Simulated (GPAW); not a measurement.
# Angle-resolved view of monolayer T-SnS2, part 2 of 2

How far below the vacuum do the levels of monolayer T-SnS2 lie, and where along the normal do they sit? Spin–orbit coupling is left out of the bands unless a step names it.

GPAW 26.7.0; DFT, PBEsol, PAW datasets of GPAW, plane waves, scalar-relativistic.

So far, gap on the k-mesh (eV): step 2 (relaxing the atoms) 1.55.

**3. Layer-resolved bands, DOS and potential**

The main run: bands along the zone's path, the DOS and the planar potential.

run.py reads:

```python
import json
import numpy as np
from ase import Atoms
from ase.parallel import paropen
from gpaw import GPAW, PW, FermiDirac, Mixer, MixerDif, setup_paths

setup_paths.insert(0, '.')
atoms = Atoms(['S', 'Sn', 'S'],
              cell=[[3.639, 0.0, 0.0], [-1.8195, 3.151466, 0.0], [0.0, 0.0, 17.934]],
              scaled_positions=[[0.333333, 0.666667, 0.582143], [0.0, 0.0, 0.5], [0.666667, 0.333333, 0.417857]],
              pbc=(True, True, True))
params = dict(mode=PW(420),
              xc='PBEsol',
              kpts={'size': (12, 12, 1), 'gamma': True},
              occupations=FermiDirac(0.02),
              nbands=-8,
              maxiter=200,
              txt='gs.txt',
              mixer=Mixer(0.05, 8, 80))
atoms.calc = calc = GPAW(**params)
atoms.get_potential_energy()
ef = calc.get_fermi_level()
nk, ns = len(calc.get_ibz_k_points()), calc.get_number_of_spins()
out = dict(free=atoms.get_potential_energy(force_consistent=True), ef=ef, nel=calc.get_number_of_electrons(), cell=atoms.cell[:], frac=atoms.get_scaled_positions(wrap=False),
           eig=[[calc.get_eigenvalues(k, s) for k in range(nk)] for s in range(ns)], forces=atoms.get_forces(apply_constraint=False))
out['v'] = calc.get_electrostatic_potential().mean(axis=(0, 1))
out['site_potential'] = calc.get_atomic_electrostatic_potentials()
dos = calc.dos(shift_fermi_level=False)
e = ef + np.arange(-30, 12, 0.05)
out['e'], out['dos'] = e - ef, dos.raw_dos(e, width=0.12)
kpts = [[0.333333, 0.333333, 0.0], [0.316667, 0.316667, 0.0], [0.3, 0.3, 0.0], [0.283333, 0.283333, 0.0], ..., [0.35, 0.3, 0.0]]  # list cut here
bands = calc.fixed_density(kpts=kpts, symmetry='off', txt='bands.txt', convergence={'bands': -2})
out['band_e'] = [[bands.get_eigenvalues(k, s) for k in range(len(kpts))] for s in range(ns)]
bands.write('bands.gpw', mode='all')
with paropen('out.json', 'w') as f:
    json.dump(out, f, default=lambda a: a.tolist())
```

Started as:

```console
gpaw-setup -f PBEsol S > setup.log
gpaw-setup -f PBEsol Sn > setup.log
OMP_NUM_THREADS=1 mpirun -n 4 gpaw python run.py > run.log
```

Numbers of over 12 decimals in the logs are rounded to 6 here.

The program printed:

```text
__  _  _
 | _ |_)|_||  |
 |__||  | ||/\| - 26.7.0

units:  Angstrom and eV
cores:  4
OpenMP: True

Versions:

Paths:

Git-hashes:

OMP_NUM_THREADS: 1

Environment variables:
  GPAW_CPUPY:          False
  GPAW_DEBUG:          False
  GPAW_MPI_BACKEND:    cgpaw
  GPAW_MPI_OPTIONS:    None
  GPAW_NO_C_EXTENSION: False
  GPAW_NO_GPU_MPI:     False
  GPAW_TRACE:          False
  GPAW_USE_GPUS:       False

Input parameters:
  mode=PW(ecut=420.0),
  kpts=MonkhorstPack(size=(12, 12, 1), gamma=True),
  maxiter=200,
  mixer=Pulay(name='pulay', nmaxold=8, beta=0.05, weight=80, sigma=0.015, g_ss=None),
  nbands=-8,
  occupations=Occupations(name='fermi-dirac', width=0.02, fixmagmom=False),
  xc=XC(name='PBEsol')

Diagonalizing LCAO Hamiltonian
Converting LCAO to pw mode

         S

       Sn
            S

Atoms  # Å, Bohr magnetons
|   | symbol |         x |        y |         z |    initial magnetic moments |
|---|--------|-----------|----------|-----------|-----------------------------|
| 0 |      S | -0.000002 | 2.100978 | 10.440153 | ( 0.0000,  0.0000,  0.0000) |
| 1 |     Sn |  0.000000 | 0.000000 |  8.967000 | ( 0.0000,  0.0000,  0.0000) |
| 2 |      S |  1.819502 | 1.050488 |  7.493847 | ( 0.0000,  0.0000,  0.0000) |

Unit cell  # Å
| periodic |         x |        y |         z |   lengths |     angles |
|----------|-----------|----------|-----------|-----------|------------|
|      yes |  3.639000 | 0.000000 |  0.000000 |  3.639000 |  90.000000 |
|      yes | -1.819500 | 3.151466 |  0.000000 |  3.639000 |  90.000000 |
|      yes |  0.000000 | 0.000000 | 17.934000 | 17.934000 | 120.000003 |

Number of symmetries: 2
Symmetry operations  # r_c * U_cc + t_c -> r_c
|   | kind |            matrix            |
|---|------|------------------------------|
| 0 |  E   |  1, 0, 0,  0, 1, 0,  0, 0, 1 |
| 1 |  i   | -1, 0, 0,  0,-1, 0,  0, 0,-1 |

BZ-sampling:
  Number of BZ points: 144
  Number of IBZ points: 74

  Monkhorst-Pack size: [12, 12, 1]
  Monkhorst-Pack shift: [0.041667, 0.041667, 0.0]

K-points  # in reciprocal-cell coordinates
|     |                                coordinates |     weight |
|-----|--------------------------------------------|------------|
|   0 | ( -0.00000000,  -0.00000000,   0.00000000) | 0.00694444 |
|   1 | ( -0.00000000,   0.08333333,   0.00000000) | 0.01388889 |
|   2 | ( -0.00000000,   0.16666667,   0.00000000) | 0.01388889 |
|   3 | ( -0.00000000,   0.25000000,   0.00000000) | 0.01388889 |
|   4 | ( -0.00000000,   0.33333333,   0.00000000) | 0.01388889 |
|   5 | ( -0.00000000,   0.41666667,   0.00000000) | 0.01388889 |
|   6 | ( -0.00000000,   0.50000000,   0.00000000) | 0.00694444 |
|   7 | (  0.08333333,  -0.41666667,   0.00000000) | 0.01388889 |
|   8 | (  0.08333333,  -0.33333333,   0.00000000) | 0.01388889 |
|   9 | (  0.08333333,  -0.25000000,   0.00000000) | 0.01388889 |
| ... |                                            |            |
|  73 | (  0.50000000,   0.50000000,   0.00000000) | 0.00694444 |

Plane wave coefficients: 4062
Cutoff: 420.0 eV

Spin-components: 1 (collinear spins)
Bands:           21
Projectors:      16
Spin-degeneracy: 2
Datatype:        complex128

  Storage: CPU
  Wave functions: 97_541_472 bytes (24_385_368 per core)
  Projectors: 106_831_136 bytes (26_707_784 per core)

Parallelization:
  kpt:    4
  domain: 1
  band:   1

Density:
  Valence electrons: 26.0
  Components: 1
  Grid points: [18 18 90]
  Charge: 0.0  # |e|

Potential:
  Grid points: [18 18 90]

species:
  S:
    name:    Sulfur
    Z:       16.0
    valence: 6
    core:    10
    charge:  0.0  # [|e|]
    compensation charges:
      type: gauss
      rc: 0.24  # [Å]
      lmax: 2
    cutoffs:
      filter: 1.77  # [Å]
      core: 1.66  # [Å]
    projectors
    | kind |    occ | energy [eV] | rcut [Å] |
    |------|--------|-------------|----------|
    |   3s |  2.000 |     -17.192 |    0.974 |
    |   3p |  4.000 |      -6.978 |    0.979 |
    |    s |        |      10.020 |    0.974 |
    |    p |        |      20.234 |    0.979 |
    |    d |        |       0.000 |    0.900 |

    Using partial waves for S as LCAO basis

  Sn:
    name:    Tin
    Z:       50.0
    valence: 14
    core:    36
    charge:  0.0  # [|e|]
    compensation charges:
      type: gauss
      rc: 0.38  # [Å]
      lmax: 2
    cutoffs:
      filter: 2.23  # [Å]
      core: 2.35  # [Å]
    projectors
    | kind |    occ | energy [eV] | rcut [Å] |
    |------|--------|-------------|----------|
    |   5s |  2.000 |     -10.584 |    1.201 |
    |   5p |  2.000 |      -3.711 |    1.270 |
    |   4d | 10.000 |     -25.798 |    1.185 |
    |    s |        |      16.628 |    1.201 |
    |    p |        |      23.501 |    1.270 |
    |    d |        |       1.413 |    1.185 |

    Using partial waves for Sn as LCAO basis

Reference energy: -189616.302005  # eV

eigensolver:
  PPCG
  Converge bands: occupied
  niter=2

density mixing:
  Pulay-Mixer
  Linear mixing parameters: 0.05
  Old densities: 8
  Fourier metric: weight=80, sigma=0.015

occupation numbers:
  Fermi-Dirac:
    width: 0.0200  # eV

poisson solver:
  ecut: 3360.0  # eV

xc functional:
  name: PBEsol with 2 nearest neighbor stencil

Initialization done in: 1.166 s

convergence criteria:
- Maximum [total energy] change in last 3 cyles: 0.0005 eV / valence electron
- Maximum integral of absolute [dens]ity change: 0.0001 electrons / valence electron
- Maximum integral of absolute [eigenst]ate change: 4e-08 eV^2 / valence electron
maximum number of iterations: 200

SCF iterations
|iter     |     time |      energy | eigst |  dens |
|---------|----------|-------------|-------|-------|
|iter:   1|       0s |  -14.772861 | +0.16 |       |
|iter:   2|       2s |  -14.698403 | -1.52 | -1.16 |
|iter:   3|       5s |  -14.390702 | -1.88 | -1.20 |
|iter:   4|       8s |  -14.362751 | -2.46 | -1.45 |
|iter:   5|      10s |  -14.345968 | -2.57 | -1.59 |
|iter:   6|      12s |  -14.355229 | -2.73 | -1.93 |
|iter:   7|      15s |  -14.341918 | -3.08 | -2.05 |
|iter:   8|      17s |  -14.341979 | -4.60 | -3.00 |
|iter:   9|      20s |  -14.341986c| -5.29 | -3.06 |
|iter:  10|      23s |  -14.341968c| -5.64 | -3.34 |
|iter:  11|      25s |  -14.341972c| -6.49 | -3.79 |
|iter:  12|      28s |  -14.341972c| -7.48c| -4.25c|

Converged in 12 steps
SCF loop duration: 30.265 s (2.522 s/step)
Energy contributions relative to reference atoms: (reference = -189616.302005)

Energy contributions:
  Kinetic:          20.413214
  Coulomb:         -18.862252
  Zero:              0.057775
  External:          0.000000
  Xc:              -15.950709
  Entropy:          -0.000000
  Spinorbit:         0.000000
  ----------------------------
  Free energy:     -14.341972
  Extrapolated:    -14.341972

dipole moment: (-6.060279, -10.496709, 0.000014)  # |e|*Ang

Fermi level: -2.089
Eigenvalues  # (at kpt = [-0.000, -0.000, 0.000])
| band index |      eig [eV] | occ [0-2] |
|------------|---------------|-----------|
|          0 |       -23.758 |     2.000 |
|        ... |               |           |
|          5 |       -16.648 |     2.000 |
|          6 |       -14.815 |     2.000 |
|          7 |        -8.020 |     2.000 |
|          8 |        -3.968 |     2.000 |
|          9 |        -3.550 |     2.000 |
|         10 |        -3.550 |     2.000 |
|         11 |        -3.144 |     2.000 |
|         12 |        -3.144 |     2.000 |
|         13 |        -0.559 |     0.000 |
|         14 |         0.695 |     0.000 |
|         15 |         2.356 |     0.000 |
|         16 |         2.356 |     0.000 |
|         17 |         3.302 |     0.000 |
|         18 |         3.462 |     0.000 |
|         19 |         4.350 |     0.000 |
|         20 |         5.605 |     0.000 |

Gap: 1.548 eV
Transition (v -> c):
  (s=0, k=22, n=12, [0.17, -0.17, 0.00]) -> (s=0, k=6, n=13, [-0.00, 0.50, 0.00])
Direct/indirect transitions are different
Direct gap: 1.816 eV
Transition at: (s=0, k=6, n=12, [-0.00, 0.50, 0.00])

Forces  # eV/Ang
|        x |        y |        z |
|----------|----------|----------|
| -0.00002 |  0.00001 |  0.02369 |  # S    0
|  0.00000 |  0.00000 |  0.00000 |  # Sn   1
|  0.00002 | -0.00001 | -0.02369 |  # S    2

Force computation time: 0.160  # s
```

Wall time 59 s (4 MPI ranks of Arm Neoverse V2, shared host).

Numbers from this step:

```
free energy                                                         : -14.34 eV
Fermi energy                                                        : -2.089 eV
gap on the k-mesh                                                   : 1.548 eV
ionisation potential, upper face                                    : 6.754 eV
upper vacuum level less the lowest empty level (Kohn–Sham affinity) : 5.207 eV
ionisation potential, lower face                                    : 6.754 eV
```

A(k,E), total over k along the path and E. Zero: valence-band maximum.

Values in eV⁻¹, 12 rows by 16 columns, each cell a mean:
```
1.38 0.99 1.14 1.88 1.87 1.58 1.81 1.71 1.67 1.02 0.83 0.91 0.92 0.88 1.55 1.48
0.04 0.05 0.06 0.10 0.66 1.05 0.27 0.63 0.91 0.85 0.83 0.86 0.88 0.47 0.05 0.04
0.08 0.09 0.16 0.43 0.73 0.52 0.85 0.61 0.51 0.13 0.05 0.04 0.05 0.04 0.05 0.08
0.82 0.83 0.75 0.48 0.21 0.57 0.86 0.77 0.44 0.79 0.75 0.18 0.08 0.46 0.86 0.81
0.04 0.04 0.04 0.04 0.04 0.06 0.08 0.07 0.05 0.05 0.17 0.74 0.83 0.45 0.05 0.04
0.10 0.19 0.33 0.24 0.35 1.15 1.74 1.30 0.89 0.86 0.81 0.71 0.53 0.20 0.12 0.10
1.67 1.58 1.45 2.10 2.38 2.72 2.64 2.92 2.46 1.21 1.02 1.10 1.25 1.56 1.64 1.68
0.09 0.36 0.94 0.51 1.42 0.64 0.09 0.23 0.97 1.55 1.67 1.63 1.56 1.00 0.34 0.09
1.15 1.33 1.01 1.60 0.39 0.04 0.03 0.03 0.19 0.83 0.29 0.17 0.24 0.81 1.37 1.13
1.51 1.04 0.80 0.11 0.05 0.06 0.06 0.06 0.06 0.09 0.70 0.86 0.76 0.82 1.01 1.52
0.04 0.05 0.07 0.62 0.84 0.84 0.81 0.82 0.84 0.83 0.21 0.08 0.15 0.11 0.06 0.04
0.08 0.54 0.83 0.27 0.04 0.03 0.02 0.02 0.03 0.07 0.70 0.79 0.42 0.30 0.17 0.07
```
Columns: k along the path (Å⁻¹) from 0 to 2.72; rows upwards: E (eV) from -6.73 to 6.18.

A(k,E), top over k along the path and E. Zero: valence-band maximum.

Values in eV⁻¹, 12 rows by 16 columns, each cell a mean:
```
0.36 0.26 0.30 0.48 0.46 0.33 0.34 0.34 0.37 0.27 0.24 0.27 0.28 0.24 0.40 0.38
0.01 0.01 0.02 0.02 0.16 0.25 0.06 0.14 0.22 0.21 0.21 0.23 0.24 0.13 0.01 0.01
0.02 0.03 0.04 0.11 0.18 0.12 0.20 0.14 0.12 0.03 0.01 0.01 0.01 0.01 0.01 0.02
0.26 0.25 0.21 0.13 0.05 0.13 0.18 0.17 0.10 0.19 0.19 0.05 0.02 0.13 0.26 0.25
0.01 0.01 0.01 0.01 0.01 0.02 0.02 0.02 0.02 0.02 0.05 0.19 0.22 0.12 0.02 0.01
0.03 0.06 0.11 0.08 0.12 0.41 0.61 0.46 0.33 0.32 0.30 0.27 0.20 0.07 0.04 0.03
0.57 0.55 0.51 0.72 0.81 0.87 0.84 0.93 0.78 0.38 0.33 0.36 0.43 0.55 0.57 0.58
0.03 0.12 0.31 0.16 0.40 0.19 0.03 0.07 0.28 0.48 0.50 0.47 0.45 0.31 0.11 0.03
0.36 0.39 0.27 0.43 0.11 0.01 0.01 0.01 0.05 0.23 0.08 0.05 0.07 0.21 0.39 0.35
0.42 0.29 0.22 0.03 0.02 0.02 0.02 0.02 0.02 0.02 0.20 0.25 0.22 0.24 0.29 0.42
0.01 0.01 0.02 0.15 0.23 0.25 0.24 0.24 0.24 0.21 0.05 0.02 0.04 0.03 0.02 0.01
0.01 0.09 0.17 0.06 0.01 0.01 0.01 0.01 0.01 0.02 0.15 0.16 0.08 0.06 0.03 0.01
```
Columns: k along the path (Å⁻¹) from 0 to 2.72; rows upwards: E (eV) from -6.73 to 6.18.

A(k,E), middle over k along the path and E. Zero: valence-band maximum.

Ten even steps from '_' (0.00 eV⁻¹) to '@' (1.31 eV⁻¹), each cell a mean:
```
##**==--::--==----==--..__..::++##==::::::--::--::..++######
______..::----++++==**@@@@@@##==..________________::..______
________________..--..________::::::::::::::::::::__________
____________________::::__..::..____________________________
______________________..::..________________________________
::::::::--------------..__..::----::____________________..::
......________________::--::______..--::__________..----....
______________________________________..----::::--::________
______________________________________________..____________
____________________________________________________________
____________________..::::::..______________________________
--::........::::--::::========::..::::::::::::::::::::::::--
____..............::==......------..________________________
________....____::--__________::__::----........____________
______..____..----______________::____..--========--::..____
__......----==::__________________::..____________::--....__
**==--::::::________________________::::______________--==**
....::::..______________________________::::..__....::::....
__________________..::::::::::::..__________......__________
____________::----::..........::----::______________________
________..==::______________________..--..__________________
____::==--______________________________::==--::......______
```
Columns: k along the path (Å⁻¹) from 0 to 2.72; rows upwards: E (eV) from -6.73 to 6.18.

Peaks of A(k,E) at the labelled points: for each region the eleven nearest the zero at most, each over 6 % of that point's highest, and the highest may be left out; weight and spread sum the levels within three half widths or 0.3 eV, so near peaks share levels. Peaks of the spectral function, the first 40 of 60 rows:

| point | weight on | E (eV) | A (1/eV) | weight near the peak | rms spread of levels (eV) |
| --- | --- | --- | --- | --- | --- |
| K | total | -3.67 | 8.028 | 2 | 0 |
| K | total | -3.27 | 4.275 | 1 | 0 |
| K | total | -0.69 | 7.958 | 2 | 0 |
| K | total | 2.71 | 3.984 | 1 | 0 |
| K | total | 6.11 | 7.961 | 2 | 0 |
| K | top | -3.67 | 2.198 | 0.545 | 0 |
| K | top | -3.27 | 1.406 | 0.333 | 0 |
| K | top | -0.69 | 2.733 | 0.687 | 0 |
| K | top | 2.71 | 1.249 | 0.314 | 0 |
| K | top | 6.11 | 2.056 | 0.516 | 0 |
| K | middle | -3.67 | 2.289 | 0.577 | 0 |
| K | middle | -3.27 | 0.497 | 0.103 | 0 |
| K | middle | -0.69 | 1.208 | 0.303 | 0 |
| K | middle | 2.71 | 1.201 | 0.302 | 0 |
| K | middle | 6.11 | 2.941 | 0.739 | 0 |
| Γ | total | -4.97 | 3.943 | 1 | 0 |
| Γ | total | -0.91 | 4.34 | 1 | 0 |
| Γ | total | -0.49 | 8.404 | 2 | 0 |
| Γ | total | -0.09 | 8.285 | 2 | 0 |
| Γ | total | 2.49 | 3.959 | 1 | 0 |
| Γ | total | 3.75 | 4.022 | 1 | 0 |
| Γ | total | 5.41 | 7.99 | 2 | 0 |
| Γ | top | -4.97 | 1.18 | 0.299 | 0 |
| Γ | top | -0.91 | 1.366 | 0.314 | 0 |
| Γ | top | -0.49 | 2.708 | 0.642 | 0 |
| Γ | top | -0.09 | 2.937 | 0.712 | 0 |
| Γ | top | 2.49 | 0.826 | 0.208 | 0 |
| Γ | top | 3.75 | 0.934 | 0.232 | 0 |
| Γ | top | 5.41 | 1.405 | 0.35 | 0 |
| Γ | middle | -4.97 | 1.343 | 0.341 | 0 |
| Γ | middle | -0.91 | 0.752 | 0.176 | 0 |
| Γ | middle | -0.49 | 1.288 | 0.31 | 0 |
| Γ | middle | -0.09 | 0.846 | 0.199 | 0 |
| Γ | middle | 2.49 | 1.231 | 0.312 | 0 |
| Γ | middle | 3.75 | 1.015 | 0.252 | 0 |
| Γ | middle | 5.41 | 3.718 | 0.937 | 0 |
| M | total | -4.47 | 3.956 | 1 | 0 |
| M | total | -2.31 | 4.512 | 2 | 0.101 |
| M | total | -2.11 | 4.55 | 2 | 0.101 |
| M | total | -0.53 | 4.302 | 2 | 0.135 |

From the valence-band maximum. Planar mean, electrostatic potential against z:

| z (Å) | planar mean, electrostatic potential (eV) |
| --- | --- |
| 0 | 6.75 |
| 1 | 6.75 |
| 2 | 6.75 |
| 3 | 6.75 |
| 4 | 6.75 |
| 5 | 6.74 |
| 6 | 6.38 |
| 7 | -1.29 |
| 8 | -5.07 |
| 9 | -15.6 |
| 10 | -5.87 |
| 11 | 0.0546 |
| 12 | 6.45 |
| 13 | 6.74 |
| 14 | 6.75 |
| 15 | 6.75 |
| 16 | 6.75 |
| 17 | 6.75 |

The DOS has structure finer than the step of the table below, so its rows give means over 1 eV, whole bins alone (the curve runs from -22.1 to 7.02 eV). Peaks (eV: height): -20.7: 37.8, -11.0: 5.17, -0.4: 6.05, 6.2: 6.26.

Table of DOS by E, zero at the valence-band maximum; means over each step:

| E (eV) | DOS (states/eV/cell) |
| --- | --- |
| -21 | 9.14 |
| -20 | 0.856 |
| -19 | 0 |
| -18 | 0 |
| -17 | 0 |
| -16 | 0 |
| -15 | 0 |
| -14 | 0.0636 |
| -13 | 0.697 |
| -12 | 1.25 |
| -11 | 1.99 |
| -10 | 0 |
| -9 | 0 |
| -8 | 0 |
| -7 | 0.792 |
| -6 | 0.695 |
| -5 | 0.550 |
| -4 | 1.40 |
| -3 | 1.53 |
| -2 | 2.19 |
| -1 | 2.72 |
| 0 | 2.13 |
| 1 | 0.0162 |
| 2 | 0.779 |
| 3 | 1.20 |
| 4 | 0.106 |
| 5 | 1.38 |
| 6 | 3.61 |

Electrostatic potential energy averaged over the atom's compensation charge by atom:

| atom | electrostatic potential energy averaged over the atom's compensation charge (eV) |
| --- | --- |
| S1 | -189 |
| Sn2 | -106 |
| S3 | -189 |

States with weight above 0.08 nearest the zero at K of the zone, within the window kept, -7.0 to 6.2 eV (levels that the program groups as degenerate share a row):

| E (eV) | weight, total | weight, top | weight, middle |
| --- | --- | --- | --- |
| -3.68 | 2.00 | 0.55 | 0.58 |
| -3.27 | 1.00 | 0.33 | 0.10 |
| -0.69 | 2.00 | 0.69 | 0.30 |
| 2.71 | 1.00 | 0.31 | 0.30 |
| 6.11 | 2.00 | 0.52 | 0.74 |

States with weight above 0.08 nearest the zero at Γ of the zone, within the window kept, -7.0 to 6.2 eV (levels that the program groups as degenerate share a row):

| E (eV) | weight, total | weight, top | weight, middle |
| --- | --- | --- | --- |
| -4.96 | 1.00 | 0.30 | 0.34 |
| -0.91 | 1.00 | 0.31 | 0.18 |
| -0.49 | 2.00 | 0.64 | 0.31 |
| -0.09 | 2.00 | 0.71 | 0.20 |
| 2.50 | 1.00 | 0.21 | 0.31 |
| 3.75 | 1.00 | 0.23 | 0.25 |
| 5.42 | 2.00 | 0.35 | 0.94 |

States with weight above 0.08 nearest the zero at M of the zone, within the window kept, -7.0 to 6.2 eV (levels that the program groups as degenerate share a row):

| E (eV) | weight, total | weight, top | weight, middle |
| --- | --- | --- | --- |
| -6.81 | 1.00 | 0.19 | 0.41 |
| -4.48 | 1.00 | 0.29 | 0.22 |
| -2.31 | 1.00 | 0.26 | 0.27 |
| -2.10 | 1.00 | 0.32 | 0.24 |
| -0.54 | 1.00 | 0.32 | 0.19 |
| -0.27 | 1.00 | 0.39 | 0.05 |
| 1.55 | 1.00 | 0.26 | 0.33 |
| 4.69 | 1.00 | 0.27 | 0.20 |
| 6.18 | 1.00 | 0.30 | 0.25 |

The largest force component on a free atom is 0.024 eV/Å, so the atoms are at rest for these settings too.

**4. What came out**

```yaml
ionisation_potential: 6.75 eV
electron_affinity_kohn_sham: 5.21 eV
```

What this shows: The valence top of monolayer T-SnS2 lies 6.75 eV below the vacuum and the lowest empty level 5.21 eV. The gap on the path is indirect, from a point between Γ and M to M. The in-plane lattice is the parent's, not this functional's own, and band edges are sensitive to such strain. Spin–orbit coupling is left out, which matters for the heavy atoms here. The affinity uses the Kohn–Sham gap, which is too small, so the true affinity is lower and the true ionisation potential usually higher.

[Logs are printed without paths, hosts, clocks, repeated set-up lines and the standing remarks that a program may print on its own settings, such as how far it seeks lower states.]

[Hosts, paths, dates, database ids (printed as entryN), source tags and the programs' standing remarks are cut or masked in the printed files.]

[Maps of the electrostatic potential energy from the unnamed code leave out the sawtooth potential of an applied field or a dipole correction, so their vacuum need not be flat; work functions include it.]
